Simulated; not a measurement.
# The antisite C_Si (site 2) in SiC (P6_3mc) at charge +1, part 2 of 2

How does the lattice of SiC (P6_3mc) respond to C_Si (site 2) at charge +1, and which states lie at the filling edge? The model is a cell of 108 host atoms with 1 Si taken out and 1 C put in.

Plane-wave PAW DFT, r2SCAN; relaxation and single points of a defect supercell at fixed charge in a uniform background.

So far: The structure; Geometry, r2SCAN.

## (2) Geometry, r2SCAN (continued)

Level of this step: plane-wave PAW DFT, r2SCAN; relaxation of all atoms of a defect supercell at fixed charge in a uniform background; PAW set soft_1.

The steps of the relaxation:

```csv
step,energy less that of the first step (eV),largest force component (eV/Å)
1,0.0000,3.0322
2,-3.3957,1.7176
3,-4.4557,0.1873
4,-4.4625,0.0803
5,-4.4638,0.0277
6,-4.4639,0.0062
```

The atoms that moved most (Å, from the sites as typed, ahead of the random displacement, the mean shift of all atoms taken out):

```csv
atom,dx,dy,dz,length
C59,-0.010,0.004,0.206,0.206
C93,-0.157,-0.097,-0.068,0.197
C45,0.006,0.184,-0.068,0.196
C57,0.159,-0.091,-0.068,0.196
Si49,0.044,-0.024,-0.033,0.060
Si89,-0.026,0.014,0.050,0.058
Si101,-0.011,-0.013,0.052,0.055
Si53,0.005,0.014,0.052,0.054
```

The largest force component ends at 0.0062 eV/Å, within the tolerance of 0.02 eV/Å. The energy fell by 4.46 eV, counted from the randomly displaced start.

Neighbours of C51 at the end:

```csv
atom,distance (Å)
C59,1.681
C45,1.685
C93,1.686
C57,1.696
Si89,3.020
Si49,3.029
Si37,3.034
Si101,3.035
Si85,3.036
Si53,3.036
Si39,3.041
Si87,3.041
Si3,3.044
Si99,3.045
Si15,3.047
Si63,3.048
```

Among the atoms that came to bonding distance: C45–C51 1.68 Å (from 1.88); C57–C51 1.70 Å (from 1.88); C59–C51 1.68 Å (from 1.89).

## (3) Levels and charges at this geometry

Defect states can disperse in a cell of this size, so the energy is taken again at a 2×2×2 shifted mesh, on the relaxed structure. This run also reports how far each state near the gap is spread, and the spin density at the nuclei.

The sampling is now a 2×2×2 shifted mesh.

qp1_M1.point/input.yaml reads:

```yaml
crystal:
  checkpoint: "../qp1_M1.relax.run"
  host: checkpoint
total_charge: 1
basis:
  ecutwfc: 500
  xc_grid: 2
hamiltonian:
  xc: r2scan
  pseudopotentials: { kind: paw, paw: { folder: soft_1 } }
kpoints:
  mp_grid: { grid: [2, 2, 2], shift: [0.5, 0.5, 0.5] }
magnetization:
  spin_polarized: true
  initial_magnetization: 1
  spin_locking: { lock_magnetization: hard }
scf:
  occupations: { method: fermi_dirac, width: 0.01 }
  max_iter: 100
output:
  forces: true
  eigenvalues: true
  charged_corrections:
    epsilon: [7.09, 7.09, 7.35]
    static_epsilon: [10.43, 10.43, 10.95]
    defect_position: [0.555556, 0.444444, 0.666501]
  eigenstates: { localisation: true }
  populations: true
  efg: {}
checkpoint:
  read: "../qp1_M1.relax.run"
  write: "../qp1_M1.point.run"
  compress: false
  write_wavefunctions: false
  write_every: 100000
```

Command:

```
dft run input.yaml --threads 8 --pin off --max-ram 15073MiB --backend cpu --events-out ev --progress --plain --runs-dir out
```

Numbers of over 12 decimals in the logs are rounded to 6 here.

The program printed:

```text
[...]
crystal.checkpoint: the structure is that of <dir>, a `relax` run, at its step 6: its result, under r2scan at a charge of 1 e; 108 atoms read, 0 with a starting moment; crystal.structure_sha256 for this input is
[...]
Crystal: 108 atoms, lattice volume = 1116.095 Å³
Basis set: ecut = 500 eV, 28399 PW (Γ), exchange–correlation on 144×144×240 points (8 copies of the dense FFT grid, shifted against one another)
Bands: 324, of which v1, the nominal top of the filled ones, is band 216 counted from 1 (215 counted from 0)
Symmetry: 1 space group operations
[...]
k-points: 4 of 8 (time reversal used)
[...]
Stability of the state it starts from, as read at its close in the collinear treatment: not read, because the mixer in use, unlike msr1, does not test its closes by its own steps (another_mixer); its run was given moments
Starting moments: Σ|m| = 1 μB on 108 of 108 sites; this step starts from the density that it was given
[...]
SCF iter   1: F=—  HF=-47749.742882 eV  |F-HF|=—  |Δ(HF+E_count)|=         —  Δρ=1.56e-3 (↑1.53e-3 ↓1.56e-3)  dr2=7.94e-2  dr2_τ=1.15e-3  dr2_m=4.50e-3  M=1.000 μB ∫|m|=1.149 μB  β_m=1.20  ethr=1.89e-5  ⟨swp⟩=8.8  Hψ=19035  notcnv=0  defer=3
[...]
spin=Collinear: Kerker preconditioning applied to the charge; magnetization (m = ρ↑ − ρ↓) channel mixes plain (no charge-response kernel on spin).
SCF iter   2: F=—  HF=-47749.751944 eV  |F-HF|=—  |Δ(HF+E_count)|=   9.06e-3  Δρ=1.05e-3 (↑1.05e-3 ↓1.04e-3)  dr2=4.43e-2  dr2_τ=9.25e-5  dr2_m=7.58e-5  M=1.000 μB ∫|m|=1.148 μB  β_m=1.20  ethr=1.84e-5  ⟨swp⟩=3.5  Hψ=5184  notcnv=0  κ⁻¹=1.0e0(r=1)
[...]
SCF iter  10: F=-47749.753055 eV  HF=-47749.753055 eV  |F-HF|=1.29e-8  |Δ(HF+E_count)|=   4.02e-8  Δρ=1.18e-6 (↑1.18e-6 ↓1.17e-6)  dr2=4.80e-8  dr2_τ=2.05e-10  dr2_m=2.50e-10  M=1.000 μB ∫|m|=1.146 μB  ethr=2.32e-11  ⟨swp⟩=8.0  Hψ=8551  notcnv=0
SCF 1 converged in 10 iterations: F = -47749.753055 eV  dr2 = 4.80e-8
[...]
this state was not tested for a lower state beside it, because the mixer in use, unlike msr1, does not test its closes by its own steps (another_mixer; see scf.mixing.algorithm and scf.lower_state_search)
SCF converged after 10 iterations
Magnetization: 1.0000 μB (216.0000 up, 215.0000 down)
Absolute magnetization: 1.1492 μB (∫|ρ↑−ρ↓|, with the PAW one-centre terms)
[...]
Per-site moments (μB) at R_I (Å): [(0.000364915, 0.775829), (0.000453405, 0.775267), (0.000346033, 0.774977), [... 105 left out ...]
Free energy (F): -47749.753055 eV
[...]
Internal energy: -47749.748696 eV  (E = F + TS)
E sigma→0 (E₀):  -47749.750875 eV
Entropy (-TS):   -0.004359 eV (-0.040 meV/atom)
Fermi energy:    9.202813 (↑ 10.624553, ↓ 9.144733) eV
[...]
--- Forces (eV/Å), atoms counted from 1 ---
  atom   1  Si    -0.01739056     0.02524125    -0.01713928
  atom   2  Si     0.02565237    -0.01401098    -0.02934032
  [... 42 atoms left out ...]
  atom  45  C      0.00075806    -0.11483922    -0.00370288
  [... 3 atoms left out ...]
  atom  49  Si    -0.01587383    -0.01186629    -0.03238350
  [... 1 atom left out ...]
  atom  51  C     -0.15745163     0.09818779    -0.04834902
  [... 1 atom left out ...]
  atom  53  Si    -0.04692738     0.03356826     0.00748695
  [... 3 atoms left out ...]
  atom  57  C      0.09651465    -0.06207101     0.03118703
  [... 1 atom left out ...]
  atom  59  C      0.10427951    -0.05850551     0.03350676
  [... 25 atoms left out ...]
  atom  85  Si    -0.04038880     0.01975448    -0.05958661
  [... 3 atoms left out ...]
  atom  89  Si    -0.02378135     0.02877764     0.02508605
  [... 3 atoms left out ...]
  atom  93  C      0.10628001     0.05198576     0.00515440
  [... 7 atoms left out ...]
  atom 101  Si    -0.04112427     0.05102488    -0.00448155
  [... 7 atoms left out ...]
  max |Σ_I F_I| component: 6.92e-2 eV/Å
--- PAW observables at the nuclei: V_zz in 10²¹ V/m², potentials from the cell's mean, atoms counted from 1 ---
  [... 88 lines on atoms farther from the defect left out ...]
  atom  45  C  V_zz =    +2.280552   η = 0.0548   by run symmetry: allowed
            electrostatic potential = -417.466305 V   contact ρ = 865.549760 e/Å³   contact ρ_s (e/Å³): all electrons +0.020071, valence +0.039255
  [... 6 lines on atoms farther from the defect left out ...]
  atom  49  Si V_zz =    +0.547882   η = 0.9655   by run symmetry: allowed
[...]
atom  51  C  V_zz =    +0.057910   η = 0.1237   by run symmetry: allowed
[...]
atom  53  Si V_zz =    +0.626918   η = 0.3687   by run symmetry: allowed
[...]
atom  57  C  V_zz =    +2.228836   η = 0.0742   by run symmetry: allowed
[...]
atom  59  C  V_zz =    +2.221333   η = 0.0750   by run symmetry: allowed
[...]
atom  85  Si V_zz =    -0.626761   η = 0.9113   by run symmetry: allowed
[...]
atom  89  Si V_zz =    +0.620724   η = 0.3426   by run symmetry: allowed
[...]
atom  93  C  V_zz =    +2.284568   η = 0.0516   by run symmetry: allowed
[...]
atom 101  Si V_zz =    +0.637637   η = 0.3062   by run symmetry: allowed
[...]
F Makov-Payne    = n/a  (the rows are of the electrons' constant alone; dft place-levels tells what screens the charge)
[...]
--- Band table (eV; the first three rows and the last of 8) ---
[...]
[... further k-points left out ...]
--- Löwdin populations: 108 sites ---
  site symbol       q [e]    m [muB]
     0     Si      2.9246    -0.0031
     1     Si      2.9297    -0.0027
  [... 42 atoms left out ...]
    44      C      4.6792     0.0256
  [... 3 atoms left out ...]
    48     Si      2.9505    -0.0034
  [... 1 atom left out ...]
    50      C      3.8895    -0.0023
  [... 1 atom left out ...]
    52     Si      2.9640    -0.0030
  [... 3 atoms left out ...]
    56      C      4.6812     0.0294
  [... 1 atom left out ...]
    58      C      4.6837     0.0266
  [... 25 atoms left out ...]
    84     Si      2.9513    -0.0032
  [... 3 atoms left out ...]
    88     Si      2.9636    -0.0031
  [... 3 atoms left out ...]
    92      C      4.6793     0.0255
  [... 7 atoms left out ...]
   100     Si      2.9642    -0.0031
  [... 7 atoms left out ...]
  spilling = 0.009918 (of n_electrons = 431.000000)
```

The job ended after 4.4 min (8 threads of Arm Neoverse V1, shared host; peak memory 11 GiB; 34 min of CPU time).

Reading the cycles: dr2 is the Hartree energy of the density residual (eV), the measure of convergence; HF is the Harris–Foulkes estimate of the energy, which meets the free energy F at convergence.

Under r2SCAN at a 2×2×2 shifted mesh the largest force component on this structure is 0.16 eV/Å, so it isn't at rest in these settings.

From eigenstates.tsv, first k-point; energies on the run's zero. The participation number counts the atoms that a state is spread over, of 108; bands count from 0.

```
spin  band  energy (eV)  occupation  participation  largest share on  share
down   210        8.611        1.00           75.9               C45   0.03
down   211        8.730        1.00           73.1               C79   0.02
down   212        8.868        1.00           73.9               C19   0.02
down   213        8.888        1.00           70.6               C45   0.03
down   214        8.969        1.00           82.0               C93   0.02
down   215        9.128        0.84           79.6               C93   0.02
down   216       12.157        0.00          100.2              Si87   0.02
down   217       12.204        0.00           93.6              Si28   0.02
down   218       12.454        0.00           94.8              Si39   0.02
down   219       12.518        0.00           90.9              Si87   0.02
down   220       12.729        0.00          104.7               C51   0.01
  up   210        8.582        1.00           75.9               C45   0.03
  up   211        8.707        1.00           73.0               C79   0.02
  up   212        8.836        1.00           73.9               C19   0.02
  up   213        8.853        1.00           70.8               C45   0.03
  up   214        8.949        1.00           82.3               C93   0.02
  up   215        9.096        1.00           79.8               C93   0.02
  up   216       12.148        0.00          100.1              Si87   0.02
  up   217       12.196        0.00           93.7              Si28   0.02
  up   218       12.445        0.00           94.8              Si39   0.02
  up   219       12.509        0.00           91.0              Si87   0.02
  up   220       12.722        0.00          104.6               C51   0.01
```

Löwdin populations of the atoms near the centre, and their excess over far atoms of the same element, which can also hold differences between inequivalent host sites (the log counts sites from 0):

```csv
atom,distance from the centre (Å),electrons,excess
C51,0.01,3.889,-1.074
C59,1.68,4.684,-0.280
C93,1.69,4.679,-0.285
C45,1.69,4.679,-0.285
C57,1.69,4.681,-0.283
Si89,3.02,2.964,0.025
Si49,3.03,2.951,0.012
Si101,3.03,2.964,0.025
```

The atoms' spheres hold 0.71 of the 1 μB, none over 0.02 μB.

Isotropic hyperfine couplings from the contact spin densities (Fermi contact term with core polarisation, no dipolar part), the largest:

| atom | isotope | distance from the centre (Å) | contact spin density (e/Å³) | A (MHz) |
| --- | --- | --- | --- | --- |
| Si63 | 29Si | 3.04 | -0.0509 | 6.7 |
| Si15 | 29Si | 3.04 | -0.0509 | 6.7 |
| Si49 | 29Si | 3.03 | -0.0498 | 6.6 |
| Si101 | 29Si | 3.03 | -0.0491 | 6.5 |
| Si53 | 29Si | 3.03 | -0.0490 | 6.5 |
| Si37 | 29Si | 3.04 | -0.0487 | 6.4 |
| Si85 | 29Si | 3.04 | -0.0486 | 6.4 |
| Si39 | 29Si | 3.05 | -0.0472 | 6.2 |
| Si87 | 29Si | 3.04 | -0.0471 | 6.2 |
| Si3 | 29Si | 3.05 | -0.0468 | 6.2 |

From the caveats of place-levels on the r2SCAN run of this state at a 2×2×2 shifted mesh, each cut to its opening words:

- charge +1 (1 μB): it parts from the run at its places by a charge that spreads by about 3.3 Å along one vector (1.4 Å or more is wide), by its potential at epsilon [7.09, 7.09, [...]
- charge +1 (1 μB): a band-filling correction moves a carrier to the host's band edge, which changes its energy by -0.195 eV
- charge +1 (1 μB): its alignment with the host at atomic sites is doubtful: the mean over the far sites moves by +0.0719 eV from their farther parts to their nearer, more than [...]
- charge +1 (1 μB): its moments are held at its close (magnetization.spin_locking), by a field of 0.058 eV a Bohr magneton, and its energy and levels are of the state that this [...]
- charge +1 (1 μB): flagged: stability check not made

## (4) Outcome

| Quantity | Value |
| --- | --- |
| charge | +1 |
| total moment | 1.00 μB, locked in the input |
| energy gained in the first finished relaxation of this state as set up | 4.46 eV, from the randomly displaced start |
| largest displacement from the ideal sites | 0.21 Å |
| neighbours of C51 | C 1.68, C 1.68, C 1.69, C 1.70, Si 3.02, Si 3.03, Si 3.03, Si 3.03, Si 3.04, Si 3.04, Si 3.04, Si 3.04, Si 3.04, Si 3.04 Å |
| move of C51 off its site | 0.01 Å |
| states at the filling edge | filled in part |

In words: At charge +1 the cell relaxes by 4.46 eV from its start (a figure that depends in part on that start) in its first finished relaxation; after the last one (r2SCAN) atoms stand up to 0.21 Å from the ideal sites. place-levels (r2SCAN) holds charge +1 at 1 μB, and puts (+2/+1) at 0.00 eV (with band filling) and (+1/0) at 0.00 eV (with band filling) above the valence top, with a gap of 2.37 eV. The energy fell by 4.464 eV from the randomly displaced start; against the sites as typed, C59 ends farthest off, by 0.21 Å, once the mean shift is taken out. Against a neutral run at the same places, place-levels reads the difference in charge as wide (3.34 Å where it is widest against the cell, wide from 1.39 Å); the carrier so read can be that of either run. Under r2SCAN at a 2×2×2 shifted mesh, some levels at the filling edge are filled in part, under a smearing of 0.01 eV. Under r2SCAN at a 2×2×2 shifted mesh, the place-levels run that reads this state adds a band-filling term of -0.19 eV, which it does where it finds carriers beyond a band edge of the host. Under r2SCAN the spin or a carrier reads as spread out; as far as it is, those hyperfine couplings shrink as the cell grows and aren't those of a centre alone. What this leaves open: r2SCAN makes the gap too small and tends to spread out bound carriers; force components of up to 0.16 eV/Å remain in a run at the final settings.

[Logs are printed without paths, hosts, clocks, repeated set-up lines and the standing remarks that a program may print on its own settings, such as how far it seeks lower states.]

[Hosts, paths, dates, database ids (printed as entryN), source tags and the programs' standing remarks are cut or masked in the printed files.]

[A defect's name tells the site on which it was built; relaxed atoms can leave that site.]

[For some hosts the program warned that the k-mesh of the response run may be too coarse for force constants and the static dielectric constant; such warnings are not shown here.]
